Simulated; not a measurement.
# The valence band of GdTiSi as photoemission sees it, part 4 of 5

What would valence photoemission of GdTiSi look like, and what sets its shape?

DFT, PBEsol, plane-wave PAW, default files, scalar-relativistic (the session's first sound run).

So far. Step 3 (With spin–orbit coupling): Of the bands kept, 5 cross the Fermi level on this path (spinor bands, one electron each). Step 4 (Antiparallel moments): Of the bands kept, 4 cross the Fermi level on this path, both spins counted.

## (6) With LDA

This step: DFT, LDA, plane-wave PAW, default files, scalar-relativistic.

The run is repeated with LDA on the same cell, to see how much the levels hang on the functional.

input.yaml reads:

```yaml
crystal:
  lattice:
    - [4.046, 0.0, 0.0]
    - [0.0, 4.046, 0.0]
    - [0.0, 0.0, 7.64]
  atoms:
    - { symbol: Gd, position: [0.0, 0.5, 0.349], spin: 7.0 }
    - { symbol: Gd, position: [0.5, 0.0, 0.651], spin: 7.0 }
    - { symbol: Ti, position: [0.5, 0.5, 0.0], spin: 1.0 }
    - { symbol: Ti, position: [0.0, 0.0, 0.0], spin: 1.0 }
    - { symbol: Si, position: [0.0, 0.5, 0.756] }
    - { symbol: Si, position: [0.5, 0.0, 0.244] }
magnetization:
  spin_polarized: true
kpoints:
  mp_grid: { grid: [8, 8, 6] }
  band_path:
    path:
      - [[0.0, 0.0, 0.0], [0.0, 0.5, 0.0], [0.5, 0.5, 0.0], [0.0, 0.0, 0.0], [0.0, 0.0, 0.5], [0.0, 0.5, 0.5], [0.5, 0.5, 0.5], [0.0, 0.0, 0.5]]
      - [[0.0, 0.5, 0.0], [0.0, 0.5, 0.5]]
      - [[0.5, 0.5, 0.0], [0.5, 0.5, 0.5]]
    npoints: 10
scf:
  occupations: { method: fermi_dirac, width: 0.05 }
  n_extra_bands: 16
hamiltonian:
  xc: lda
  pseudopotentials: { kind: paw }
output:
  forces: true
  stress: true
  dos:
    projected: true
    de: 0.05
    e_range: [-30, 12]
    nscf_kmesh: { grid: [14, 14, 8] }
  fatbands: true
```

Started as:

```console
> dft run input.yaml --threads 4 --pin off --max-ram 8192MiB --backend cpu --events-out ev --progress --plain --runs-dir out
```

Numbers of over 12 decimals in the logs are rounded to 6 here.

Log:

```text
[...]
Crystal: 6 atoms, lattice volume = 125.068 Å³
Basis set: ecut = 420 eV, 2457 PW (Γ)
Bands: 50, of which v1, the nominal top of the filled ones, is band 34 counted from 1 (33 counted from 0)
Symmetry: 16 space group operations
[...]
k-points: 60 of 384
[...]
Starting moments: Σ|m| = 16 μB on 4 of 6 sites
[...]
SCF iter   1: F=—  HF=-24376.256521 eV  |F-HF|=—  |Δ(HF+E_count)|=         —  Δρ=3.80e-2 (↑3.80e-2 ↓3.27e-2)  dr2=6.10e0  dr2_m=8.87e-1  M=14.328 μB ∫|m|=14.457 μB  β_m=0.30  ethr=3.10e-3  ⟨swp⟩=6.6  Hψ=25382  notcnv=0
[...]
SCF iter  12: F=-24375.419610 eV  HF=-24375.419610 eV  |F-HF|=2.87e-8  |Δ(HF+E_count)|=   2.88e-9  Δρ=1.23e-6 (↑1.23e-6 ↓1.18e-6)  dr2=3.00e-8  dr2_m=1.64e-10  M=14.096 μB ∫|m|=15.522 μB  ethr=5.74e-11  ⟨swp⟩=11.1  Hψ=24712  notcnv=0
SCF 1 converged in 12 iterations: F = -24375.419610 eV  dr2 = 3.00e-8
[...]
SCF converged after 12 iterations
Magnetization: 14.0961 μB (41.0480 up, 26.9520 down)
Absolute magnetization: 15.5221 μB (∫|ρ↑−ρ↓|, with the PAW one-centre terms)
[...]
Per-site moments (μB) at R_I (Å): [(7.066930, 1.225658), (7.066930, 1.225658), (-0.267147, 1.134759), (-0.267147, 1.134759), (-0.022850, 1.134759), (-0.022850, 1.134759)]
Free energy (F): -24375.419610 eV
[...]
Internal energy: -24375.368050 eV  (E = F + TS)
E sigma→0 (E₀):  -24375.393830 eV
Entropy (-TS):   -0.051560 eV (-8.593 meV/atom)
Fermi energy:    11.883155 eV
[...]
--- Forces (eV/Å), atoms counted from 1 ---
  atom   1  Gd     0.00000000     0.00000000    -0.27708534
  atom   2  Gd     0.00000000     0.00000000     0.27708534
  atom   3  Ti     0.00000000     0.00000000    -0.00000000
  atom   4  Ti     0.00000000     0.00000000    -0.00000000
  atom   5  Si     0.00000000     0.00000000     0.72640835
  atom   6  Si     0.00000000     0.00000000    -0.72640835
  max |Σ_I F_I| component: 1.11e-16 eV/Å
--- Stress (GPa, compression-positive) ---
       -6.220293       0.000000       0.000000
        0.000000      -6.220293       0.000000
        0.000000       0.000000      -6.385512
  P = ⅓ Tr σ = -6.2754 GPa (-62.754 kbar)
--- Band table (eV; the first three rows and the last of 120) ---
  k-point 0 ↑: bands = [... 30 lower, 7.8649, 7.8770, 7.9831, 9.6398, 10.4103, 10.4103, 10.5522, 10.9211, ... 12 higher]
  k-point 1 ↑: bands = [... 30 lower, 7.8655, 7.8763, 7.9777, 9.4556, 10.4318, 10.4318, 10.6192, 11.0544, ... 12 higher]
  k-point 2 ↑: bands = [... 30 lower, 7.8670, 7.8749, 8.0257, 9.0945, 10.4788, 10.4788, 10.7995, 11.3521, ... 12 higher]
  k-point 59 ↓: bands = [... 30 lower, 12.7233, 12.7233, 12.8115, 12.8115, 12.8362, 12.8362, 12.8515, 12.8515, ... 12 higher]
```

Run time: 48 s. Hardware: 4 threads of Arm Neoverse V2, shared host; peak memory 1.2 GiB; 3.1 min of CPU time.

This step gave:

```yaml
free_energy: -24375.4196 eV
energy_at_zero_smearing: -24375.3938 eV
smearing_term_ts: 0.05156 eV
fermi_energy: 11.88 eV
magnetization: 14.10 μB
absolute_magnetization: 15.52 μB
site_moments: 7.067, 7.067, -0.2671, -0.2671, -0.02285, -0.02285 μB
pressure: -6.275 GPa
share_of_occupied_states_in_no_projected_shell: 0.0064 of the occupied states in the window
dos_at_the_fermi_level: 5.848 states/eV/cell
```

The electronic bands at the labelled points (eV, zero at the Fermi level; # counts the bands kept):

| point | up #24 | up #25 | up #26 | up #27 | down #10 | down #11 | down #12 | down #13 |
| --- | --- | --- | --- | --- | --- | --- | --- | --- |
| Γ | -0.04 | 0.16 | 0.16 | 0.60 | -0.13 | -0.03 | -0.03 | 0.64 |
| halfway | -0.21 | -0.01 | 0.33 | 0.66 | -0.49 | -0.10 | 0.50 | 0.53 |
| X | -0.49 | 0.23 | 0.23 | 0.57 | -0.44 | 0.38 | 0.38 | 0.39 |
| halfway | -0.49 | -0.28 | -0.28 | 0.51 | -0.48 | -0.04 | -0.04 | 0.58 |
| M | -0.33 | -0.32 | -0.32 | 0.18 | -0.25 | -0.21 | -0.21 | 0.67 |
| halfway | -0.48 | -0.24 | 0.07 | 0.49 | -0.51 | -0.19 | 0.30 | 0.55 |
| Γ | -0.04 | 0.16 | 0.16 | 0.60 | -0.13 | -0.03 | -0.03 | 0.64 |
| halfway | 0.03 | 0.03 | 0.15 | 0.18 | -0.15 | -0.15 | 0.01 | 0.29 |
| Z | -0.30 | -0.10 | -0.10 | 0.23 | -0.26 | -0.26 | -0.05 | -0.03 |
| halfway | -0.29 | -0.25 | 0.32 | 0.93 | -0.33 | -0.03 | 0.25 | 0.54 |
| R | -0.49 | 0.53 | 0.53 | 1.00 | -0.25 | 0.40 | 0.40 | 0.59 |
| halfway | -0.41 | -0.18 | -0.18 | 0.45 | -0.30 | -0.13 | -0.13 | 0.57 |
| A | -0.56 | -0.23 | -0.23 | 0.04 | -0.52 | -0.24 | -0.24 | 0.63 |
| halfway | -0.30 | -0.27 | -0.08 | 0.62 | -0.34 | -0.13 | 0.30 | 0.61 |
| Z | -0.30 | -0.10 | -0.10 | 0.23 | -0.26 | -0.26 | -0.05 | -0.03 |
| jump to X | -0.49 | 0.23 | 0.23 | 0.57 | -0.44 | 0.38 | 0.38 | 0.39 |
| halfway | -0.52 | 0.55 | 0.55 | 0.57 | -0.35 | 0.39 | 0.39 | 0.50 |
| R | -0.49 | 0.53 | 0.53 | 1.00 | -0.25 | 0.40 | 0.40 | 0.59 |
| jump to M | -0.33 | -0.32 | -0.32 | 0.18 | -0.25 | -0.21 | -0.21 | 0.67 |
| halfway | -0.44 | -0.29 | -0.29 | 0.12 | -0.38 | -0.22 | -0.22 | 0.65 |
| A | -0.56 | -0.23 | -0.23 | 0.04 | -0.52 | -0.24 | -0.24 | 0.63 |

Of the projections kept (Gd s, Gd d, Gd f, Ti s, Ti d, Si s, Si p, not projected), the largest for each band there; the rest of the weight can lie on other orbitals:

| point | up #24 | up #25 | up #26 | up #27 | down #10 | down #11 | down #12 | down #13 |
| --- | --- | --- | --- | --- | --- | --- | --- | --- |
| Γ | Ti d 0.64 | Si p 0.69 | Si p 0.69 | Gd d 0.93 | Ti d 0.55 | Si p 0.61 | Si p 0.61 | Gd f 0.61 |
| X | Ti d 0.50 | Ti d 0.49 | Ti d 0.49 | Ti d 0.76 | Ti d 0.57 | Ti d 0.76 | Ti d 0.76 | Ti d 0.37 |
| M | Gd d 0.53 | Si p 0.35 | Si p 0.35 | Ti d 0.76 | Si p 0.34 | Ti d 0.83 | Ti d 0.83 | Gd d 0.64 |
| Γ | Ti d 0.64 | Si p 0.69 | Si p 0.69 | Gd d 0.93 | Ti d 0.55 | Si p 0.61 | Si p 0.61 | Gd f 0.61 |
| Z | Ti d 0.38 | Si p 0.66 | Si p 0.66 | Ti d 0.78 | Si p 0.57 | Si p 0.57 | Ti d 0.64 | Si p 0.35 |
| R | Ti d 0.37 | Ti d 0.71 | Ti d 0.71 | Ti d 0.52 | Ti d 0.49 | Ti d 0.74 | Ti d 0.74 | Gd f 0.66 |

Maxima picked by a test of local sharpness, so broad peaks and shoulders can be missing; peaks within 0.45 eV of a curve's cut are left out. Valence peaks, by row:

| photon energy (eV) | binding energy (eV) | height (% of the maximum within 13 eV) | main shell | its share (%) |
| --- | --- | --- | --- | --- |
| 21.2 | 6.95 | 12.68 | Gd 5d | 68.24 |
| 21.2 | 4 | 13.32 | Gd 4f | 64.55 |
| 21.2 | 3.1 | 19.58 | Gd 5d | 57.22 |
| 21.2 | 1.5 | 55.05 | Gd 5d | 51.78 |
| 21.2 | 0.4 | 100 | Ti 3d | 55.95 |
| 40.8 | 21.95 | 32.26 | Gd 5p | 99.25 |
| 40.8 | 19.75 | 34.27 | Gd 5p | 99.06 |
| 40.8 | 6.95 | 11.08 | Ti 3d | 34.44 |
| 40.8 | 4.05 | 59.95 | Gd 4f | 94.11 |
| 40.8 | 1.5 | 50.67 | Ti 3d | 68.83 |
| 40.8 | 0.4 | 100 | Ti 3d | 82.51 |
| 900 | 21.95 | 4.565 | Gd 5p | 99.19 |
| 900 | 19.75 | 4.85 | Gd 5p | 98.99 |
| 900 | 4.05 | 100 | Gd 4f | 99.76 |
| 900 | 0.4 | 4.112 | Gd 5d | 40.19 |
| 1487 | 21.95 | 10.92 | Gd 5p | 99.52 |
| 1487 | 19.75 | 11.59 | Gd 5p | 99.4 |
| 1487 | 4.05 | 100 | Gd 4f | 99.58 |
| 1487 | 1.5 | 4.476 | Gd 5d | 48.19 |
| 1487 | 0.35 | 5.711 | Gd 5d | 56.98 |
| 5415 | 21.95 | 123.9 | Gd 5p | 99.84 |
| 5415 | 19.75 | 131.5 | Gd 5p | 99.79 |
| 5415 | 7 | 16.35 | Si 3s | 64.94 |
| 5415 | 4.05 | 100 | Gd 4f | 97.63 |
| 5415 | 1.5 | 13.89 | Gd 5d | 71.55 |
| 5415 | 0.4 | 19.62 | Gd 5d | 76.23 |

Spectra as before, but with a recipe of its own (widths, and in some runs the light), which changes peak heights and what is resolved: Gaussian 0.2 eV, Lorentzian 0.2 eV plus 0.05 times the binding energy, linear light, analyser at 54.7°, Fermi edge at 20 K; some photon energies differ too.

Side by side:

| quantity | this run | base run | difference |
| --- | --- | --- | --- |
| DOS at the Fermi level (states/eV/cell) | 5.8481 | 4.6255 | 1.22 |

## (7) With r²SCAN

This step: DFT, r2SCAN, plane-wave PAW, default files, scalar-relativistic.

The run is repeated with r²SCAN on the same cell, to see how much the levels hang on the functional.

Edit input.yaml of step 6 so:

```diff
@@ -26,3 +26,3 @@
 hamiltonian:
-  xc: lda
+  xc: r2scan
   pseudopotentials: { kind: paw }
```

Log:

```text
[...]
Crystal: 6 atoms, lattice volume = 125.068 Å³
Basis set: ecut = 500 eV, 3195 PW (Γ), exchange–correlation on 120×120×240 points (64 copies of the dense FFT grid, shifted against one another)
Bands: 50, of which v1, the nominal top of the filled ones, is band 34 counted from 1 (33 counted from 0)
Symmetry: 16 space group operations
[...]
k-points: 60 of 384
[...]
Starting moments: Σ|m| = 16 μB on 4 of 6 sites
[...]
SCF iter   1: F=—  HF=-24982.358855 eV  |F-HF|=—  |Δ(HF+E_count)|=         —  Δρ=4.17e-2 (↑2.92e-2 ↓4.17e-2)  dr2=6.49e0  dr2_τ=4.43e-2  dr2_m=7.14e-1  M=15.814 μB ∫|m|=15.994 μB  β_m=1.00  ethr=3.10e-3  ⟨swp⟩=6.9  Hψ=26172  notcnv=0
[...]
SCF iter  26: F=-24983.575834 eV  HF=-24983.575834 eV  |F-HF|=1.02e-8  |Δ(HF+E_count)|=   1.28e-8  Δρ=1.72e-6 (↑1.72e-6 ↓1.39e-6)  dr2=7.27e-9  dr2_τ=6.71e-11  dr2_m=1.06e-9  M=13.290 μB ∫|m|=17.479 μB  ethr=6.02e-11  ⟨swp⟩=11.5  Hψ=26437  notcnv=0
SCF 1 converged in 26 iterations: F = -24983.575834 eV  dr2 = 7.27e-9
[...]
this state was not tested for a lower state beside it, because the mixer in use, unlike msr1, does not test its closes by its own steps (another_mixer; see scf.mixing.algorithm and scf.lower_state_search)
[...]
SCF converged after 26 iterations
Magnetization: 13.2896 μB (40.6448 up, 27.3552 down)
Absolute magnetization: 17.4799 μB (∫|ρ↑−ρ↓|, with the PAW one-centre terms)
[...]
Per-site moments (μB) at R_I (Å): [(7.222117, 1.225658), (7.222117, 1.225658), (-0.781224, 1.134759), (-0.781224, 1.134759), (-0.038327, 1.134759), (-0.038327, 1.134759)]
Free energy (F): -24983.575834 eV
[...]
Internal energy: -24983.553391 eV  (E = F + TS)
E sigma→0 (E₀):  -24983.564613 eV
Entropy (-TS):   -0.022442 eV (-3.740 meV/atom)
Fermi energy:    12.201676 eV
[...]
--- Forces (eV/Å), atoms counted from 1 ---
  atom   1  Gd     0.00000000     0.00000000     0.17958446
  atom   2  Gd     0.00000000     0.00000000    -0.17958446
  atom   3  Ti     0.00000000     0.00000000     0.00000000
  atom   4  Ti     0.00000000     0.00000000     0.00000000
  atom   5  Si     0.00000000     0.00000000     0.72765082
  atom   6  Si     0.00000000     0.00000000    -0.72765082
  max |Σ_I F_I| component: 1.11e-16 eV/Å
--- Stress (GPa, compression-positive) ---
       -0.310583       0.000000       0.000000
        0.000000      -0.310583       0.000000
        0.000000       0.000000       1.798405
  P = ⅓ Tr σ = 0.3924 GPa (3.924 kbar)
--- Band table (eV; the first three rows and the last of 120) ---
  k-point 0 ↑: bands = [... 30 lower, 7.3764, 7.3842, 7.9953, 9.7963, 10.6785, 10.6785, 10.6882, 11.0498, ... 12 higher]
  k-point 1 ↑: bands = [... 30 lower, 7.3770, 7.3838, 8.0220, 9.5929, 10.7063, 10.7063, 10.7456, 11.1644, ... 12 higher]
  k-point 2 ↑: bands = [... 30 lower, 7.3782, 7.3829, 8.1354, 9.1706, 10.7687, 10.7687, 10.8876, 11.4585, ... 12 higher]
  k-point 59 ↓: bands = [... 30 lower, 14.0361, 14.0361, 14.2418, 14.2418, 14.4091, 14.4091, 14.4592, 14.4592, ... 12 higher]
```

Elapsed: 1.8 min, on 4 threads; peak memory 1.6 GiB; 6.9 min of CPU time.

This step gave:

```
free energy                                    : -24983.5758 eV
energy at zero smearing                        : -24983.5646 eV
smearing term TS                               : 0.02244 eV
Fermi energy                                   : 12.20 eV
magnetization                                  : 13.29 μB
absolute magnetization                         : 17.48 μB
site moments                                   : 7.222, 7.222, -0.7812, -0.7812, -0.03833, -0.03833 μB
pressure                                       : 0.3924 GPa
share of occupied states in no projected shell : 0.0078 of the occupied states in the window
DOS at the Fermi level                         : 2.840 states/eV/cell
```

The electronic bands at the labelled points (eV, zero at the Fermi level; # counts the bands kept):

| point | up #23 | up #24 | up #25 | up #26 | down #10 | down #11 | down #12 | down #13 |
| --- | --- | --- | --- | --- | --- | --- | --- | --- |
| Γ | 0.07 | 0.07 | 0.28 | 0.38 | -0.19 | -0.11 | -0.11 | 1.18 |
| halfway | -0.63 | 0.19 | 0.23 | 0.60 | -0.73 | -0.21 | 0.85 | 0.86 |
| X | -0.47 | -0.47 | 0.32 | 0.32 | -0.54 | -0.09 | -0.09 | 0.62 |
| halfway | -0.54 | -0.54 | -0.39 | -0.39 | -0.68 | -0.45 | -0.45 | 0.92 |
| M | -0.74 | -0.74 | -0.51 | -0.51 | -0.71 | -0.50 | -0.50 | 1.18 |
| halfway | -0.68 | -0.49 | -0.33 | 0.56 | -0.63 | -0.56 | 0.17 | 0.96 |
| Γ | 0.07 | 0.07 | 0.28 | 0.38 | -0.19 | -0.11 | -0.11 | 1.18 |
| halfway | -0.07 | -0.07 | 0.23 | 0.40 | -0.23 | -0.23 | -0.06 | 0.63 |
| Z | -0.22 | -0.22 | -0.14 | 0.43 | -0.28 | -0.22 | 0.00 | 0.09 |
| halfway | -0.79 | -0.49 | 0.26 | 0.70 | -0.34 | -0.05 | 0.45 | 0.95 |
| R | -0.66 | -0.66 | 0.79 | 0.79 | -0.30 | 0.02 | 0.02 | 0.98 |
| halfway | -0.54 | -0.54 | -0.12 | -0.12 | -0.59 | -0.37 | -0.37 | 0.97 |
| A | -0.62 | -0.62 | -0.59 | -0.59 | -0.76 | -0.62 | -0.62 | 1.18 |
| halfway | -0.54 | -0.46 | -0.26 | 0.74 | -0.46 | -0.17 | 0.30 | 0.70 |
| Z | -0.22 | -0.22 | -0.14 | 0.43 | -0.28 | -0.22 | 0.00 | 0.09 |
| jump to X | -0.47 | -0.47 | 0.32 | 0.32 | -0.54 | -0.09 | -0.09 | 0.62 |
| halfway | -0.60 | -0.60 | 0.74 | 0.74 | -0.42 | -0.04 | -0.04 | 0.78 |
| R | -0.66 | -0.66 | 0.79 | 0.79 | -0.30 | 0.02 | 0.02 | 0.98 |
| jump to M | -0.74 | -0.74 | -0.51 | -0.51 | -0.71 | -0.50 | -0.50 | 1.18 |
| halfway | -0.69 | -0.69 | -0.55 | -0.55 | -0.73 | -0.56 | -0.56 | 1.18 |
| A | -0.62 | -0.62 | -0.59 | -0.59 | -0.76 | -0.62 | -0.62 | 1.18 |

Of the projections kept (Gd s, Gd d, Gd f, Ti s, Ti d, Si s, Si p, not projected), the largest for each band there; the rest of the weight can lie on other orbitals:

| point | up #23 | up #24 | up #25 | up #26 | down #10 | down #11 | down #12 | down #13 |
| --- | --- | --- | --- | --- | --- | --- | --- | --- |
| Γ | Si p 0.72 | Si p 0.72 | Ti d 0.57 | Ti d 0.90 | Ti d 0.65 | Si p 0.72 | Si p 0.72 | Gd d 0.73 |
| X | Gd d 0.47 | Gd d 0.47 | Ti d 0.48 | Ti d 0.48 | Ti d 0.59 | Ti d 0.83 | Ti d 0.83 | Ti d 0.48 |
| M | Gd d 0.72 | Gd d 0.72 | Si p 0.31 | Si p 0.31 | Ti d 0.85 | Ti d 0.30 | Ti d 0.30 | Gd d 0.70 |
| Γ | Si p 0.72 | Si p 0.72 | Ti d 0.57 | Ti d 0.90 | Ti d 0.65 | Si p 0.72 | Si p 0.72 | Gd d 0.73 |
| Z | Si p 0.67 | Si p 0.67 | Gd d 0.65 | Ti d 0.94 | Ti d 0.47 | Ti d 0.72 | Si p 0.40 | Gd d 0.95 |
| R | Gd d 0.36 | Gd d 0.36 | Ti d 0.60 | Ti d 0.60 | Ti d 0.52 | Ti d 0.86 | Ti d 0.86 | Ti d 0.58 |

The two runs compared:

| quantity | this run | base run | difference |
| --- | --- | --- | --- |
| DOS at the Fermi level (states/eV/cell) | 2.8401 | 4.6255 | -1.79 |

Of the bands kept, 6 cross the Fermi level on this path, both spins counted.

## (8) Another try

In this try the input is made faulty on purpose, to show what that does.

This step: DFT, PBEsol, plane-wave PAW, default files, scalar-relativistic; changed: basis.ENCUT = 0.3, scf.max_iter = 100.

input.yaml, the sections that differ from step 7:

```yaml
kpoints:
  mp_grid: { grid: [8, 8, 6] }
scf:
  occupations: { method: fermi_dirac, width: 0.05 }
  n_extra_bands: 16
  max_iter: 100
hamiltonian:
  xc: pbesol
  pseudopotentials: { kind: paw }
output:
  forces: true
  stress: true
  dos:
    projected: true
    de: 0.05
    e_range: [-30, 12]
    nscf_kmesh: { grid: [14, 14, 8] }
basis:
  ENCUT: 0.3
# crystal, magnetization: as in step 7
```

Log:

```text
Error: YAML parse error: error: line 33 column 3: unknown field `ENCUT`, expected one of ecutwfc, ecutrho_ratio, smooth_cutoff_half_width, xc_grid, low_memory, fft_grid_basis, precision, gaussian, splines
  --> <input>:33:3
   |
31 |     nscf_kmesh: { grid: [14, 14, 8] }
32 | basis:
33 |   ENCUT: 0.3
   |   ^ unknown field `ENCUT`, expected one of ecutwfc, ecutrho_ratio, smooth_cutoff_half_width, xc_grid, low_memory, fft_grid_basis, precision, gaussian, splines
```

It took 0.02 s on 4 threads; peak memory 0.028 GiB.

The program refused the input before any cycle.

The program's message: “Error: YAML parse error: error: line 33 column 3: unknown field `ENCUT`, expected one of ecutwfc, ecutrho_ratio, smooth_cutoff_half_width, xc_grid, low_memory, fft_grid_basis, precision, gaussian, spl …”

The change that led to it: basis.ENCUT = 0.3.

(Part 4 of 5 ends here.)

[Logs are printed without paths, hosts, clocks, repeated set-up lines and the standing remarks that a program may print on its own settings, such as how far it seeks lower states.]

[Hosts, paths, dates, database ids (printed as entryN), source tags and the programs' standing remarks are cut or masked in the printed files.]

[Maps of the electrostatic potential energy from the program leave out the sawtooth potential of an applied field or a dipole correction, so their vacuum need not be flat; work functions include it.]

[Peak lists hold at most the 14 tallest peaks of each spectrum; further lines can be left out.]
